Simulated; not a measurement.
# Charge state +1 of Zn_i (6-fold void) in ZnS (F-43m), part 2 of 2

Aim: the structure, spin and electronic states of Zn_i (6-fold void) in ZnS (F-43m) with charge +1. The model is a cell of 54 host atoms with 1 Zn put in.

Plane-wave PAW DFT, r2SCAN; relaxation and single points of a defect supercell at fixed charge in a uniform background.

So far: The structure; Relaxation, r2SCAN.

## 2. Relaxation, r2SCAN (continued)

Level of this step: plane-wave PAW DFT, r2SCAN; relaxation of all atoms of a defect supercell at fixed charge in a uniform background; PAW set soft_1.

Step by step:

```
step  energy less that of the first step (eV)  largest force component (eV/Å)
   1                                   0.0000                          3.6036
   2                                  -1.5920                          1.9009
   3                                  -2.2625                          0.3020
   4                                  -2.3766                          0.2137
   5                                  -2.4417                          0.1144
   6                                  -2.4780                          0.0747
   7                                  -2.4840                          0.0694
   8                                  -2.4894                          0.0229
   9                                  -2.4893                          0.0275
  10                                  -2.4894                          0.0230
  11                                  -2.4893                          0.0270
  12                                  -2.4903                          0.0060
  13                                  -2.4906                          0.0062
  14                                  -2.4907                          0.0037
```

Relaxation steps 9, 11 were tried and not accepted.

The atoms that moved most (Å, from the sites as typed, ahead of the random displacement, the mean shift of all atoms taken out):

```
atom      dx      dy      dz  length
Zn55   0.557  -0.491   0.556   0.927
 Zn7   0.180   0.102  -0.143   0.251
Zn29  -0.142   0.101   0.180   0.251
Zn11  -0.083  -0.152  -0.082   0.192
 S38   0.045   0.101  -0.084   0.139
 S22  -0.083   0.100   0.045   0.138
 S40  -0.065  -0.010  -0.065   0.092
 Zn3  -0.055   0.046  -0.051   0.088
```

The largest force component ends at 0.0037 eV/Å, within the tolerance of 0.02 eV/Å. The energy fell by 2.49 eV, counted from the randomly displaced start.

Neighbours of Zn55 at the end:

```
atom  distance (Å)
 Zn7         2.488
Zn29         2.488
Zn11         2.506
  S6         2.526
Zn17         2.572
 S42         2.604
  S4         2.605
 S48         2.860
 S10         2.861
```

## 3. Single point

Defect states can disperse in a cell of this size, so the energy is taken again at a 2×2×2 shifted mesh, on the relaxed structure. This run also reports how far each state near the gap is spread, and the spin density at the nuclei.

The sampling is now a 2×2×2 shifted mesh.

The input, qp1_M1.point/input.yaml:

```yaml
crystal:
  checkpoint: "../qp1_M1.relax.run"
  host: checkpoint
total_charge: 1
basis:
  ecutwfc: 500
  xc_grid: 2
hamiltonian:
  xc: r2scan
  pseudopotentials: { kind: paw, paw: { folder: soft_1 } }
kpoints:
  mp_grid: { grid: [2, 2, 2], shift: [0.5, 0.5, 0.5] }
magnetization:
  spin_polarized: true
  initial_magnetization: 1
  spin_locking: { lock_magnetization: hard }
scf:
  occupations: { method: fermi_dirac, width: 0.01 }
  max_iter: 100
output:
  forces: true
  eigenvalues: true
  charged_corrections:
    epsilon: 6.09
    static_epsilon: 9.21
    defect_position: [0.125, 0.291667, 0.791667]
  eigenstates: { localisation: true }
  populations: true
  efg: {}
checkpoint:
  read: "../qp1_M1.relax.run"
  write: "../qp1_M1.point.run"
  compress: false
  write_wavefunctions: false
  write_every: 100000
```

The run is started by

```sh
$ dft run input.yaml --threads 8 --pin off --max-ram 15073MiB --backend cpu --events-out ev --progress --plain --runs-dir out
```

Numbers of over 12 decimals in the logs are rounded to 6 here.

The log of the run:

```text
[...]
crystal.checkpoint: the structure is that of <dir>, a `relax` run, at its step 14: its result, under r2scan at a charge of 1 e; 55 atoms read, 0 with a starting moment; crystal.structure_sha256 for this input is
[...]
Crystal: 55 atoms, lattice volume = 1057.178 Å³
Basis set: ecut = 500 eV, 26813 PW (Γ), exchange–correlation on 180×180×180 points (8 copies of the dense FFT grid, shifted against one another)
Bands: 304, of which v1, the nominal top of the filled ones, is band 249 counted from 1 (248 counted from 0)
Symmetry: 1 space group operations
[...]
k-points: 4 of 8 (time reversal used)
[...]
Stability of the state it starts from, as read at its close in the collinear treatment: not read, because the mixer in use, unlike msr1, does not test its closes by its own steps (another_mixer); its run was given moments
Starting moments: Σ|m| = 1 μB on 55 of 55 sites; this step starts from the density that it was given
[...]
SCF iter  11: F=-117632.988681 eV  HF=-117632.988681 eV  |F-HF|=6.84e-10  |Δ(HF+E_count)|=   5.39e-8  Δρ=8.48e-7 (↑8.18e-7 ↓8.48e-7)  dr2=2.02e-8  dr2_τ=8.23e-11  dr2_m=3.80e-10  M=1.000 μB ∫|m|=1.111 μB  ethr=1.45e-11  ⟨swp⟩=3.9  Hψ=6695  notcnv=0
SCF 1 converged in 11 iterations: F = -117632.988681 eV  dr2 = 2.02e-8
[...]
this state was not tested for a lower state beside it, because the mixer in use, unlike msr1, does not test its closes by its own steps (another_mixer; see scf.mixing.algorithm and scf.lower_state_search)
SCF converged after 11 iterations
Magnetization: 1.0000 μB (249.0000 up, 248.0000 down)
Absolute magnetization: 1.1256 μB (∫|ρ↑−ρ↓|, with the PAW one-centre terms)
[...]
Per-site moments (μB) at R_I (Å): [(0.00331601, 0.955630), (0.00314137, 0.956289), (0.000200819, 0.952741), [... 52 left out ...]
Free energy (F): -117632.988681 eV
[...]
Internal energy: -117632.988681 eV  (E = F + TS)
E sigma→0 (E₀):  -117632.988681 eV
Fermi energy:    8.023200 (↑ 8.464644, ↓ 6.938838) eV
[...]
--- Forces (eV/Å), atoms counted from 1 ---
  atom   1  Zn     0.02995438     0.00785385     0.03717973
  atom   2  S     -0.03141297    -0.01739193    -0.02572364
  [... 1 atom left out ...]
  atom   4  S     -0.13186333    -0.04964200    -0.04647912
  [... 1 atom left out ...]
  atom   6  S     -0.02002163     0.09704800    -0.01986695
  atom   7  Zn     0.02266547     0.02254823     0.03379470
  [... 3 atoms left out ...]
  atom  11  Zn     0.02543568     0.02467412     0.02475508
  [... 5 atoms left out ...]
  atom  17  Zn    -0.00304017     0.05655835    -0.00300777
  atom  18  S     -0.02672506    -0.01979160    -0.02733716
  [... 10 atoms left out ...]
  atom  29  Zn     0.03330795     0.02313310     0.02263326
  [... 12 atoms left out ...]
  atom  42  S     -0.04651112    -0.05005387    -0.13182386
  [... 5 atoms left out ...]
  atom  48  S      0.07258051    -0.02490587    -0.00629756
  [... 6 atoms left out ...]
  atom  55  Zn     0.01940192    -0.03860283     0.01921395
  max |Σ_I F_I| component: 1.70e-3 eV/Å
--- PAW observables at the nuclei: V_zz in 10²¹ V/m², potentials from the cell's mean, atoms counted from 1 ---
  [... 6 lines on atoms farther from the defect left out ...]
  atom   4  S  V_zz =    -2.640874   η = 0.9446   by run symmetry: allowed
            electrostatic potential = -1632.686371 V   contact ρ = 19867.559852 e/Å³   contact ρ_s (e/Å³): all electrons +1.065831, valence +1.038929
  [... 2 lines on atoms farther from the defect left out ...]
  atom   6  S  V_zz =    +3.003699   η = 0.7399   by run symmetry: allowed
[...]
atom   7  Zn V_zz =    -5.808961   η = 0.4837   by run symmetry: allowed
[...]
atom  11  Zn V_zz =    -5.543347   η = 0.5051   by run symmetry: allowed
[...]
atom  17  Zn V_zz =    -3.553680   η = 0.2639   by run symmetry: allowed
[...]
atom  18  S  V_zz =    -0.270555   η = 0.8445   by run symmetry: allowed
[...]
atom  29  Zn V_zz =    -5.804710   η = 0.4860   by run symmetry: allowed
[...]
atom  42  S  V_zz =    -2.642576   η = 0.9478   by run symmetry: allowed
[...]
atom  48  S  V_zz =    -1.658813   η = 0.7083   by run symmetry: allowed
[...]
atom  55  Zn V_zz =    -0.922787   η = 0.3513   by run symmetry: allowed
[...]
--- Charged-cell corrections in eV (Makov–Payne, q = +1.000 e, ε = 6.090 of the electrons, 9.210 with the ions) ---
[...]
E_corr1          = +0.335193  (monopole, q²α_M/2εL)
  F Makov-Payne    = n/a  (the rows are of the electrons' constant alone; dft place-levels tells what screens the charge)
[...]
--- Band table (eV; the first three rows and the last of 8) ---
[...]
[... further k-points left out ...]
--- Löwdin populations: 55 sites ---
  site symbol       q [e]    m [muB]
     0     Zn     10.6711     0.0026
     1      S      7.1210     0.0033
  [... 1 atom left out ...]
     3      S      7.1246     0.0546
  [... 1 atom left out ...]
     5      S      7.1302     0.0563
     6     Zn     10.6988     0.0002
  [... 3 atoms left out ...]
    10     Zn     10.6992     0.0002
  [... 5 atoms left out ...]
    16     Zn     10.6988     0.0058
    17      S      7.1260     0.0005
  [... 10 atoms left out ...]
    28     Zn     10.6988     0.0002
  [... 12 atoms left out ...]
    41      S      7.1247     0.0546
  [... 5 atoms left out ...]
    47      S      7.1141     0.0476
  [... 6 atoms left out ...]
    54     Zn     11.1676     0.4931
  spilling = 0.010777 (of n_electrons = 497.000000)
```

Elapsed: 3.8 min, on 8 threads of Arm Neoverse V2, shared host; peak memory 13 GiB.

In the SCF lines HF is the Harris–Foulkes energy and dr2 the Hartree energy of the density residual, in eV; the loop may stop once dr2 is under the threshold and the program's other checks hold. Hψ counts applications of the Hamiltonian.

Under r2SCAN at a 2×2×2 shifted mesh the largest force component on this structure is 0.13 eV/Å, so it isn't at rest in these settings.

From eigenstates.tsv, first k-point; energies on the run's zero. The participation number counts the atoms that a state is spread over, of 55; bands count from 0.

```
spin  band  energy (eV)  occupation  participation  largest share on  share
down   242        5.107        1.00           37.2               S28   0.04
down   243        5.212        1.00           41.0               S32   0.05
down   244        5.294        1.00           42.6               S20   0.04
down   245        5.304        1.00           42.0               S34   0.04
down   246        5.711        1.00           40.3               S32   0.04
down   247        5.720        1.00           40.1               S32   0.04
down   248        8.155        0.00            9.7              Zn55   0.28
down   249        9.099        0.00           46.2              Zn55   0.05
down   250        9.456        0.00           37.1              Zn11   0.06
down   251        9.757        0.00           38.0              Zn11   0.05
down   252        9.779        0.00           27.0              Zn29   0.08
  up   243        5.198        1.00           39.7               S32   0.05
  up   244        5.281        1.00           42.2               S20   0.04
  up   245        5.290        1.00           41.6               S50   0.04
  up   246        5.700        1.00           39.8               S32   0.04
  up   247        5.707        1.00           39.5               S32   0.04
  up   248        7.629        1.00            8.2              Zn55   0.31
  up   249        9.037        0.00           49.2               Zn7   0.04
  up   250        9.363        0.00           32.7              Zn55   0.07
  up   251        9.672        0.00           25.7              Zn55   0.09
  up   252        9.678        0.00           24.2              Zn55   0.09
  up   253        9.739        0.00           37.1              Zn11   0.05
```

Under r2SCAN at the first k-point of a 2×2×2 shifted mesh, the highest filled state is spin up, spread over 8 of 55 atoms, and the lowest empty one, 0.53 eV above it, is spin down, spread over 10 of 55 atoms.

Valence electrons by atom (Löwdin), nearest atoms first, with the excess over far atoms of the same element, which can also hold differences between inequivalent host sites (the log counts sites from 0):

```
atom  distance from the centre (Å)  electrons  excess
Zn55                          0.92     11.168   0.498
  S6                          2.25      7.130   0.009
 S42                          2.25      7.125   0.003
  S4                          2.25      7.125   0.003
Zn11                          2.42     10.699   0.029
 Zn7                          2.47     10.699   0.029
Zn29                          2.47     10.699   0.029
Zn17                          3.49     10.699   0.029
```

The largest moments in the atoms' spheres: Zn55 0.23, S46 0.05, S10 0.04, S48 0.04, S4 0.04, S42 0.04 μB.

Isotropic hyperfine couplings from the contact spin densities (Fermi contact term with core polarisation, no dipolar part), the largest:

```
atom  isotope  distance from the centre (Å)  contact spin density (e/Å³)  A (MHz)
Zn55     67Zn                          0.92                         33.8   1401.7
 S46      33S                          3.55                         1.17     59.8
 S10      33S                          3.53                         1.15     58.6
 S48      33S                          3.53                         1.15     58.5
  S4      33S                          2.25                         1.07     54.2
 S42      33S                          2.25                         1.07     54.2
  S6      33S                          2.25                        0.989     50.3
Zn27     67Zn                          4.46                        0.224      9.3
Zn43     67Zn                          4.45                        0.224      9.3
Zn33     67Zn                          5.20                        0.223      9.3
```

From the caveats of place-levels on the r2SCAN run of this state at a 2×2×2 shifted mesh, each cut to its opening words:

- charge +1 (1 μB): it parts from the run at its places by a charge that spreads by about 1.7 Å along one vector (1.6 Å or more is wide), by its potential at epsilon 6.09, taken [...]
- charge +1 (1 μB): flagged: stability check not made

## 4. Outcome

| Property | Result |
| --- | --- |
| charge | +1 |
| total moment | 1.00 μB, locked in the input |
| energy gained in the first finished relaxation of this state as set up | 2.49 eV, from the start as set up |
| largest displacement from the places given at the start | 0.93 Å |
| neighbours of Zn55 | Zn 2.49, Zn 2.49, Zn 2.51, S 2.53, Zn 2.57, S 2.60, S 2.60 Å |
| highest filled state at the first k-point | spin up, spread over 8 of 55 atoms |
| lowest empty state at the first k-point | 0.53 eV above it, spin down, spread over 10 of 55 atoms |
| largest moment in an atom's sphere | 0.23 μB on Zn55 |
| largest contact hyperfine coupling | 1402 MHz (67Zn, Zn55) |

In words: At charge +1 the cell relaxes by 2.49 eV from its start (a figure that depends in part on that start) in its first finished relaxation; after the last one (r2SCAN) atoms stand up to 0.93 Å from the places given at the start; at the first k-point the highest filled state is spread over 8 of 55 atoms and the lowest empty one lies 0.53 eV above it. place-levels (r2SCAN) holds charge +1 at 1 μB, and puts (+2/+1) at 2.27 eV (no change of the lowest state) and (+1/0) at 2.11 eV (no change of the lowest state) above the valence top, with a gap of 2.70 eV. The energy fell by 2.491 eV from the randomly displaced start; against the sites as typed, Zn55 ends farthest off, by 0.93 Å, once the mean shift is taken out. Zn55 ends 0.92 Å from where it was put, so the defect's name tells the start alone. Against a neutral run at the same places, place-levels reads the difference in charge as wide (1.68 Å where it is widest against the cell, wide from 1.62 Å); the carrier so read can be that of either run. Keep in mind: r2SCAN makes the gap too small and tends to spread out bound carriers; force components of up to 0.13 eV/Å remain in a run at the final settings.

[Logs are printed without paths, hosts, clocks, repeated set-up lines and the standing remarks that a program may print on its own settings, such as how far it seeks lower states.]

[Hosts, paths, dates, database ids (printed as entryN), source tags and the programs' standing remarks are cut or masked in the printed files.]

[A defect's name tells the site on which it was built; relaxed atoms can leave that site.]

[For some hosts the program warned that the k-mesh of the response run may be too coarse for force constants and the static dielectric constant; such warnings are not shown here.]
